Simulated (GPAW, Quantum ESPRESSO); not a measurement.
**In K ELNES/XANES of InTe (Fm-3m) from DFT**

Do two independent programs agree on the In K edge of InTe (Fm-3m)? The same cell and functional are run with XSpectra and with GPAW.

Method: core-hole supercells, plane-wave PAW LDA (first program; GPAW 26.7.0 follows as the second), in Quantum ESPRESSO 7.5.

### Step 1. Starting point

Symmetry: Fm-3m, No. 225, cubic system. Conventional cell: a = 6.160 Å, b = 6.160 Å, c = 6.160 Å, α = 90.00°, β = 90.00°, γ = 90.00°. Nearest to Te lie 6 In at 3.08 Å. Nearest to In lie 6 Te at 3.08 Å. Farther neighbours and most contacts between anions are not listed.

### Step 2. Ground state of the crystal (Quantum ESPRESSO)

A plain self-consistent run shows whether there is a gap, which decides the set-up of the core-hole run.

scf.in reads:

```
&control
   calculation='scf', prefix='x', pseudo_dir='../pp', outdir='tmp', tprnfor=.true.
/
&system
   ibrav=0, nat=2, ntyp=2, nbnd=14
   ecutwfc=41, ecutrho=240
   occupations='smearing', smearing='mv', degauss=0.015
/
&electrons
   conv_thr=2.0e-08, electron_maxstep=120
   mixing_beta=0.5
/
ATOMIC_SPECIES
Te 1.0 Te.lda-n-kjpaw.UPF
In3 1.0 In.lda-dn-kjpaw.UPF
CELL_PARAMETERS angstrom
  0.00000000 3.08000000 3.08000000
  3.08000000 0.00000000 3.08000000
  3.08000000 3.08000000 0.00000000
ATOMIC_POSITIONS crystal
Te   0.50000000 0.50000000 0.50000000
In3  0.00000000 0.00000000 0.00000000
K_POINTS automatic
8 8 8 0 0 0
```

Te.lda-n-kjpaw.ld1.in reads:

```
&input
   title='Te', zed=52., rel=1, iswitch=3, dft='PZ',
   config='[Kr] 5s2 5p4 4d10 5d-1'
/
&inputp
   file_pseudopw='Te.lda-n-kjpaw.UPF', author='',
   lpaw=.true.,
   pseudotype=3,
   lloc=-1,
   rcloc=2.1,
   which_augfun='PSQ',
   rmatch_augfun_nc=.true.,
   nlcc=.true.,
   new_core_ps=.true.,
   rcore=1.8,
   tm=.true.,
   lgipaw_reconstruction=.true., use_paw_as_gipaw=.true.
/
6
5S  1  0  2.00  0.00  1.70  2.10  0.0
5S  1  0  0.00  6.30  1.70  2.10  0.0
5P  2  1  4.00  0.00  1.60  2.30  0.0
5P  2  1  0.00  6.30  1.60  2.30  0.0
5D  3  2  0.00  0.50  1.60  2.40  0.0
5D  3  2  0.00  4.30  1.60  2.40  0.0
```

In.lda-dn-kjpaw.ld1.in reads:

```
&input
   title='In', zed=49., rel=1, iswitch=3, dft='PZ',
   config='[Kr] 5s2 5p1 4d10'
/
&inputp
   file_pseudopw='In.lda-dn-kjpaw.UPF', author='',
   lpaw=.true.,
   pseudotype=3,
   lloc=-1,
   rcloc=1.9,
   which_augfun='PSQ',
   rmatch_augfun_nc=.true.,
   nlcc=.true.,
   new_core_ps=.true.,
   rcore=1.2,
   tm=.true.,
   lgipaw_reconstruction=.true., use_paw_as_gipaw=.true.
/
6
5S  1  0  2.00  0.00  1.80  2.00  0.0
5S  1  0  0.00  3.00  1.80  2.00  0.0
5P  2  1  1.00  0.00  1.90  2.50  0.0
5P  2  1  0.00  6.00  1.90  2.50  0.0
4D  3  2 10.00  0.00  1.40  1.70  0.0
4D  3  2  0.00  5.00  1.40  1.70  0.0
```

The run is started by

```sh
OMP_NUM_THREADS=1 mpirun --oversubscribe --bind-to none -np 4 pw.x -nk 4 -in scf.in > scf.out
```

The program printed:

```text
     [... banner and references ...]
using ibrav=0 with symmetry is DISCOURAGED, use correct ibrav instead

     G-vector sticks info
     --------------------

     Using Slab Decomposition

     bravais-lattice index     =            0
     lattice parameter (alat)  =       8.2312  a.u.
     unit-cell volume          =     394.3472 (a.u.)^3
     number of atoms/cell      =            2
     number of atomic types    =            2
     number of electrons       =        19.00
     number of Kohn-Sham states=           14
     kinetic-energy cutoff     =      41.0000  Ry
     charge density cutoff     =     240.0000  Ry
     scf convergence threshold =      2.0E-08
     mixing beta               =       0.5000
     number of iterations used =            8  plain     mixing
     Exchange-correlation= SLA  PZ   NOGX NOGC
                           (   1   1   0   0   0   0   0)

     celldm(1)=   8.231227  celldm(2)=   0.000000  celldm(3)=   0.000000
     celldm(4)=   0.000000  celldm(5)=   0.000000  celldm(6)=   0.000000

     crystal axes: (cart. coord. in units of alat)
               a(1) = (   0.000000   0.707107   0.707107 )
               a(2) = (   0.707107   0.000000   0.707107 )
               a(3) = (   0.707107   0.707107   0.000000 )

     reciprocal axes: (cart. coord. in units 2 pi/alat)
               b(1) = ( -0.707107  0.707107  0.707107 )
               b(2) = (  0.707107 -0.707107  0.707107 )
               b(3) = (  0.707107  0.707107 -0.707107 )

     PseudoPot. #1 for Te:     Pseudo is Projector augmented-wave + core cor, Zval =  6.0

     PseudoPot. #2 for In:     Pseudo is Projector augmented-wave + core cor, Zval = 13.0

     atomic species   valence    mass     pseudopotential
     Te                6.00     1.00000     Te( 1.00)
     In3              13.00     1.00000     In( 1.00)

     48 Sym. Ops., with inversion, found

   Cartesian axes

     site n.     atom                  positions (alat units)
         1        Te     tau(   1) = (   0.7071068   0.7071068   0.7071068  )
         2        In3    tau(   2) = (   0.0000000   0.0000000   0.0000000  )

     number of k points=    29  Marzari-Vanderbilt smearing, width (Ry)=  0.0150
                       cart. coord. in units 2pi/alat
        k(    1) = (   0.0000000   0.0000000   0.0000000), wk =   0.0039062
        k(    2) = (   0.0883883   0.0883883  -0.0883883), wk =   0.0312500
        k(    3) = (   0.1767767   0.1767767  -0.1767767), wk =   0.0312500
        k(    4) = (   0.2651650   0.2651650  -0.2651650), wk =   0.0312500
        k(    5) = (  -0.3535534  -0.3535534   0.3535534), wk =   0.0156250
[...]
k(   27) = (   0.0000000  -0.3535534   0.5303301), wk =   0.0937500
        k(   28) = (  -0.7071068   0.1767767  -0.0000000), wk =   0.0468750
        k(   29) = (  -0.7071068   0.3535534   0.0000000), wk =   0.0234375

     Dense  grid:    24693 G-vectors     FFT dimensions: (  45,  45,  45)

     Smooth grid:    13851 G-vectors     FFT dimensions: (  36,  36,  36)

     Initial potential from superposition of free atoms

     starting charge      18.9971, renormalised to      19.0000
     Starting wfcs are   13 randomized atomic wfcs +    1 random wfcs
     Checking if some PAW data can be deallocated...

     per-process dynamical memory:    43.7 Mb

     Self-consistent Calculation

     iteration #  1     ecut=    41.00 Ry     beta= 0.50
     Davidson diagonalization with overlap
     ethr =  1.00E-02,  avg # of iterations =  4.1

     Threshold (ethr) on eigenvalues was too large:
     Diagonalizing with lowered threshold

     Davidson diagonalization with overlap
     ethr =  9.49E-05,  avg # of iterations =  5.0

     total energy              =    -751.64268081 Ry
     estimated scf accuracy    <       0.01763646 Ry

     iteration #  2     ecut=    41.00 Ry     beta= 0.50
     Davidson diagonalization with overlap
[...]
ethr =  2.37E-09,  avg # of iterations =  3.2

     total energy              =    -751.64651079 Ry
     estimated scf accuracy    <       0.00000003 Ry

     iteration #  7     ecut=    41.00 Ry     beta= 0.50
     Davidson diagonalization with overlap
     ethr =  1.35E-10,  avg # of iterations =  2.4

     End of self-consistent calculation

          k = 0.0000 0.0000 0.0000 (  1807 PWs)   bands (ev):

    -6.6272  -6.6272  -6.6015  -6.6015  -6.6015  -4.6871   5.5750   6.3787
     6.3787   6.3787  13.2719  13.2720  13.2720  13.6215

          k = 0.0884 0.0884-0.0884 (  1768 PWs)   bands (ev):

    -6.6313  -6.6313  -6.6015  -6.5980  -6.5980  -4.5587   4.2598   6.4001
     6.4001   7.5084  12.2397  12.3753  12.3753  13.6966

          k = 0.1768 0.1768-0.1768 (  1760 PWs)   bands (ev):

    -6.6425  -6.6425  -6.6020  -6.5881  -6.5881  -4.2046   2.6908   6.4727
     6.4727   8.4809  11.1067  11.1423  11.1423  14.0590

          k = 0.2652 0.2652-0.2652 (  1745 PWs)   bands (ev):

    -6.6544  -6.6544  -6.6029  -6.5775  -6.5775  -3.7545   1.4524   6.5846
     6.5846   8.9159  10.2397  10.2397  10.3267  15.3342

          k =-0.3536-0.3536 0.3536 (  1718 PWs)   bands (ev):

    -6.6593  -6.6593  -6.6034  -6.5730  -6.5730  -3.5199   0.9462   6.6474
     6.6474   9.0395   9.9015   9.9015  10.0287  16.6904

          k = 0.1768 0.0000 0.0000 (  1768 PWs)   bands (ev):

[...]
k = 0.2652 0.0884-0.0884 (  1762 PWs)   bands (ev):

[...]
k = 0.3536 0.1768-0.1768 (  1762 PWs)   bands (ev):

[...]
k =-0.2652-0.4419 0.4419 (  1750 PWs)   bands (ev):

[...]
k =-0.1768-0.3536 0.3536 (  1756 PWs)   bands (ev):

[...]
k =-0.0884-0.2652 0.2652 (  1749 PWs)   bands (ev):

[...]
k = 0.0000-0.1768 0.1768 (  1755 PWs)   bands (ev):

[...]
k = 0.3536 0.0000 0.0000 (  1748 PWs)   bands (ev):

[...]
k = 0.4419 0.0884-0.0884 (  1741 PWs)   bands (ev):

[...]
k =-0.1768-0.5303 0.5303 (  1747 PWs)   bands (ev):

[...]
k = 0.0000-0.3536 0.3536 (  1750 PWs)   bands (ev):

[...]
k = 0.5303-0.0000 0.0000 (  1744 PWs)   bands (ev):

[...]
k = 0.0000-0.5303 0.5303 (  1738 PWs)   bands (ev):

[...]
k =-0.7071 0.0000 0.0000 (  1724 PWs)   bands (ev):

[...]
k = 0.3536 0.1768 0.0000 (  1741 PWs)   bands (ev):

[...]
k =-0.1768-0.3536 0.5303 (  1744 PWs)   bands (ev):

[...]
k =-0.1768-0.5303 0.7071 (  1753 PWs)   bands (ev):

[...]
k =-0.0884-0.4419 0.6187 (  1742 PWs)   bands (ev):

[...]
k = 0.0000-0.3536 0.5303 (  1742 PWs)   bands (ev):

    -6.7446  -6.6414  -6.5908  -6.5891  -6.5653  -3.1092   1.8666   3.7707
     4.9072   8.2038  10.2866  13.0785  13.3358  15.3728

          k =-0.7071 0.1768-0.0000 (  1744 PWs)   bands (ev):

    -6.8036  -6.6201  -6.6124  -6.5680  -6.5579  -2.9057   2.8610   2.9533
     4.3229   6.4228  11.5431  12.7495  15.1489  15.1793

          k =-0.7071 0.3536 0.0000 (  1744 PWs)   bands (ev):

    -6.7753  -6.6355  -6.5911  -6.5911  -6.5579  -2.9145   2.4083   3.5566
     3.5566   8.2875  10.5067  13.3250  13.3250  16.0922

     the Fermi energy is     8.0439 ev

!    total energy              =    -751.64651079 Ry
     total all-electron energy =    -25331.135872 Ry
     estimated scf accuracy    <          3.8E-09 Ry
     smearing contrib. (-TS)   =      -0.00078521 Ry
     internal energy E=F+TS    =    -751.64572558 Ry

     The total energy is F=E-TS. E is the sum of the following terms:
     one-electron contribution =     -45.57819489 Ry
     hartree contribution      =      37.71288649 Ry
     xc contribution           =     -62.12791644 Ry
     ewald contribution        =     -95.34596914 Ry
     one-center paw contrib.   =    -586.30653161 Ry

     convergence has been achieved in   7 iterations

     Forces acting on atoms (cartesian axes, Ry/au):

     atom    1 type  1   force =    -0.00000000    0.00000000   -0.00000000
     atom    2 type  2   force =     0.00000000   -0.00000000   -0.00000000

     Total force =     0.000000     Total SCF correction =     0.000000

     XML data file, charge density, pseudopotentials, collected wavefunctions

=------------------------------------------------------------------------------=
   JOB DONE.
=------------------------------------------------------------------------------=
```

Elapsed: 4.1 s, on 4 MPI ranks of Arm Neoverse V2, shared host; peak memory 0.08 GiB; 16 s of CPU time.

Absorbing atoms carry a label of their own (element plus a letter or digit), as the spectrum program needs them as separate species.

The mesh shows no gap, so the system is treated as a metal and the core electron is put at the Fermi level (neutral cell).

### Step 3. Spectrum without a core hole, In atom 2 (Quantum ESPRESSO)

This cheap baseline ignores the attraction of the hole: it shows the absorber's empty states as they are in the ground state.

The absorber has 6 Te at 3.08 Å (octahedral, site symmetry m-3m).

xspectra.in reads:

```
&input_xspectra
   calculation='xanes_dipole', edge='K'
   prefix='x', outdir='tmp', xiabs=2, xe0=8.0439
   xonly_plot=.false., x_save_file='xanes.sav'
   xniter=3000, xcheck_conv=20, xerror=0.005
   xcoordcrys=.false., xepsilon(1)=1, xepsilon(2)=0, xepsilon(3)=0
/
&plot
   xnepoint=61, xemin=-10, xemax=70, terminator=.true., cut_occ_states=.true.
   xgamma=3.96
/
&pseudos
   filecore='../In.wfc'
/
&cut_occ
   cut_desmooth=0.1, cut_stepl=0.05, cut_stepu=0.05, cut_ierror=1e-5
/
7 7 7 0 0 0
```

The run is started by

```sh
OMP_NUM_THREADS=1 mpirun --oversubscribe --bind-to none -np 4 xspectra.x -nk 4 -in xspectra.in > xspectra.out
```

The program printed:

```text
     [... banner and references ...]
Reading input_file

     calculation: xanes_dipole

     xepsilon  [cartesian coordinates]:   1.000000   0.000000   0.000000

     xonly_plot: FALSE
        => complete calculation: Lanczos + spectrum plot

     filecore (core-wavefunction file): ../In.wfc

     main plot parameters:
        cut_occ_states: TRUE
        gamma_mode:  constant
        -> using xgamma [eV]:  3.96
        xemin [eV]: -10.00
        xemax [eV]:  70.00
        xnepoint:   61
        xe0 [eV]:   8.043900 (energy zero read in input file)

[...]
x_save_file name:
     ->  xanes.sav
     x_save_file version:  2

     ... End STEP 1 ...

     ... Begin STEP 2 ...

     The spectrum is calculated using the following parameters:
        xe0 [eV]:    8.0439
        the occupied states are elimintate from the spectrum
        xemin [eV]: -10.00
        xemax [eV]:  70.00
        xnepoint:   61
        constant broadening parameter [eV]:    3.960
        Core level energy [eV]: -0.2794E+05
         (from electron binding energy of neutral atoms in X-ray data booklet)

     Cross-section successfully written in xanes.dat

     ... End STEP 2 ...

                                END JOB XSpectra
```

Wall time 8.4 s (4 MPI ranks); peak memory 0.07 GiB.

The In K spectrum, In atom 2, no core hole (energy from the energy zero of the input (xe0, at the border of filled and empty states); intensity scaled to a mean of 1 over the first 20 eV; the points at xe0, where the cut of filled states can leave a spike, are interpolated):

| E (eV) | intensity |
| --- | --- |
| -2.0 | 0.47 |
| -1.5 | 0.52 |
| -1.0 | 0.57 |
| -0.5 | 0.63 |
| 0.0 | 0.68 |
| 0.5 | 0.73 |
| 1.0 | 0.78 |
| 1.5 | 0.83 |
| 2.0 | 0.89 |
| 2.5 | 0.94 |
| 3.0 | 0.99 |
| 3.5 | 1.04 |
| 4.0 | 1.06 |
| 4.5 | 1.09 |
| 5.0 | 1.11 |
| 5.5 | 1.12 |
| 6.0 | 1.12 |
| 6.5 | 1.11 |
| 7.0 | 1.10 |
| 7.5 | 1.09 |
| 8.0 | 1.07 |
| 8.5 | 1.06 |
| 9.0 | 1.04 |
| 9.5 | 1.03 |
| 10.0 | 1.02 |
| 10.5 | 1.01 |
| 11.0 | 1.00 |
| 11.5 | 1.00 |
| 12.0 | 0.99 |
| 12.5 | 0.98 |
| 13.0 | 0.98 |
| 13.5 | 0.98 |
| 14.0 | 0.98 |
| 14.5 | 0.98 |
| 15.0 | 0.98 |
| 15.5 | 0.98 |
| 16.0 | 0.99 |
| 16.5 | 0.99 |
| 17.0 | 0.99 |
| 17.5 | 1.00 |
| 18.0 | 1.00 |
| 18.5 | 1.01 |
| 19.0 | 1.01 |
| 19.5 | 1.02 |
| 20.0 | 1.03 |
| 20.5 | 1.04 |
| 21.0 | 1.05 |
| 21.5 | 1.07 |
| 22.0 | 1.08 |
| 22.5 | 1.10 |
| 23.0 | 1.12 |
| 23.5 | 1.14 |
| 24.0 | 1.15 |
| 24.5 | 1.17 |
| 25.0 | 1.18 |
| 25.5 | 1.20 |
| 26.0 | 1.21 |
| 26.5 | 1.21 |
| 27.0 | 1.21 |
| 27.5 | 1.21 |
| 28.0 | 1.20 |
| 28.5 | 1.19 |
| 29.0 | 1.18 |
| 29.5 | 1.17 |
| 30.0 | 1.16 |
| 30.5 | 1.15 |
| 31.0 | 1.13 |
| 31.5 | 1.12 |
| 32.0 | 1.11 |

Main maxima below 30 eV (height): 6.0 eV (1.12) and 27.3 eV (1.21). A K edge sees empty p states on the absorber.

### Step 4. Supercell without a hole, the energy reference (Quantum ESPRESSO)

The photon energy needs a difference of total energies, so the cell and mesh of the coming hole run are first run without a hole.

scf.in reads:

```
&control
   calculation='scf', prefix='x', pseudo_dir='../pp', outdir='tmp', tprnfor=.true.
/
&system
   ibrav=0, nat=8, ntyp=2, nbnd=47
   ecutwfc=41, ecutrho=240
   occupations='smearing', smearing='mv', degauss=0.015
/
&electrons
   conv_thr=8.0e-08, electron_maxstep=120
   mixing_beta=0.5
/
ATOMIC_SPECIES
Te 1.0 Te.lda-n-kjpaw.UPF
In 1.0 In.lda-dn-kjpaw.UPF
CELL_PARAMETERS angstrom
  0.00000000 -6.16000000 0.00000000
  -6.16000000 0.00000000 0.00000000
  0.00000000 0.00000000 -6.16000000
ATOMIC_POSITIONS crystal
Te   0.50000000 0.50000000 0.50000000
Te   0.00000000 0.50000000 0.00000000
Te   0.50000000 0.00000000 0.00000000
Te   0.00000000 0.00000000 0.50000000
In   0.00000000 0.00000000 0.00000000
In   0.50000000 0.00000000 0.50000000
In   0.00000000 0.50000000 0.50000000
In   0.50000000 0.50000000 0.00000000
K_POINTS automatic
4 4 4 0 0 0
```

The run is started by

```sh
OMP_NUM_THREADS=1 mpirun --oversubscribe --bind-to none -np 4 pw.x -nk 4 -in scf.in > scf.out
```

The program printed:

```text
     [... banner and references ...]
[banner, memory and clock lines left out]
Found identity + (  0.5000  0.0000  0.5000) symmetry
     This is a supercell, fractional translations are disabled
     using ibrav=0 with symmetry is DISCOURAGED, use correct ibrav instead

     G-vector sticks info

     bravais-lattice index     =            0
     lattice parameter (alat)  =      11.6407  a.u.
     unit-cell volume          =    1577.3887 (a.u.)^3
[...]
atom    1 type  1   force =    -0.00000000   -0.00000000   -0.00000000
     atom    2 type  1   force =    -0.00000000   -0.00000000   -0.00000000
     atom    3 type  1   force =    -0.00000000   -0.00000000   -0.00000000
[...]
atom    7 type  2   force =    -0.00000000   -0.00000000   -0.00000000
     atom    8 type  2   force =    -0.00000000   -0.00000000   -0.00000000

     Total force =     0.000000     Total SCF correction =     0.000000

     XML data file, charge density, pseudopotentials, collected wavefunctions
[key lines of the parts left out:]
!    total energy              =   -3006.58214475 Ry
the Fermi energy is     8.1304 ev
convergence has been achieved in   9 iterations
```

It took 22 s on 4 MPI ranks; peak memory 0.2 GiB; 86 s of CPU time.

Reference energy: -1378590.592 eV with the cores included.

[end of part 1 of 4]

[Banner, clock and machine lines of the logs are left out without a mark of their own.]

[Logs are printed without paths, hosts, clocks, repeated set-up lines and the standing remarks that a program may print on its own settings, such as how far it seeks lower states.]

[Hosts, paths, dates, database ids (printed as entryN), source tags and the programs' standing remarks are cut or masked in the printed files.]

[Lists of maxima count a maximum above −3 eV only where it reaches 4 % of the highest in the window and stands out from its surroundings by 2 % of it (1.5 % where it reaches 55 %); shoulders and weaker maxima are passed over, and of the rest the first, up to two pre-edge ones and the few strongest are named.]
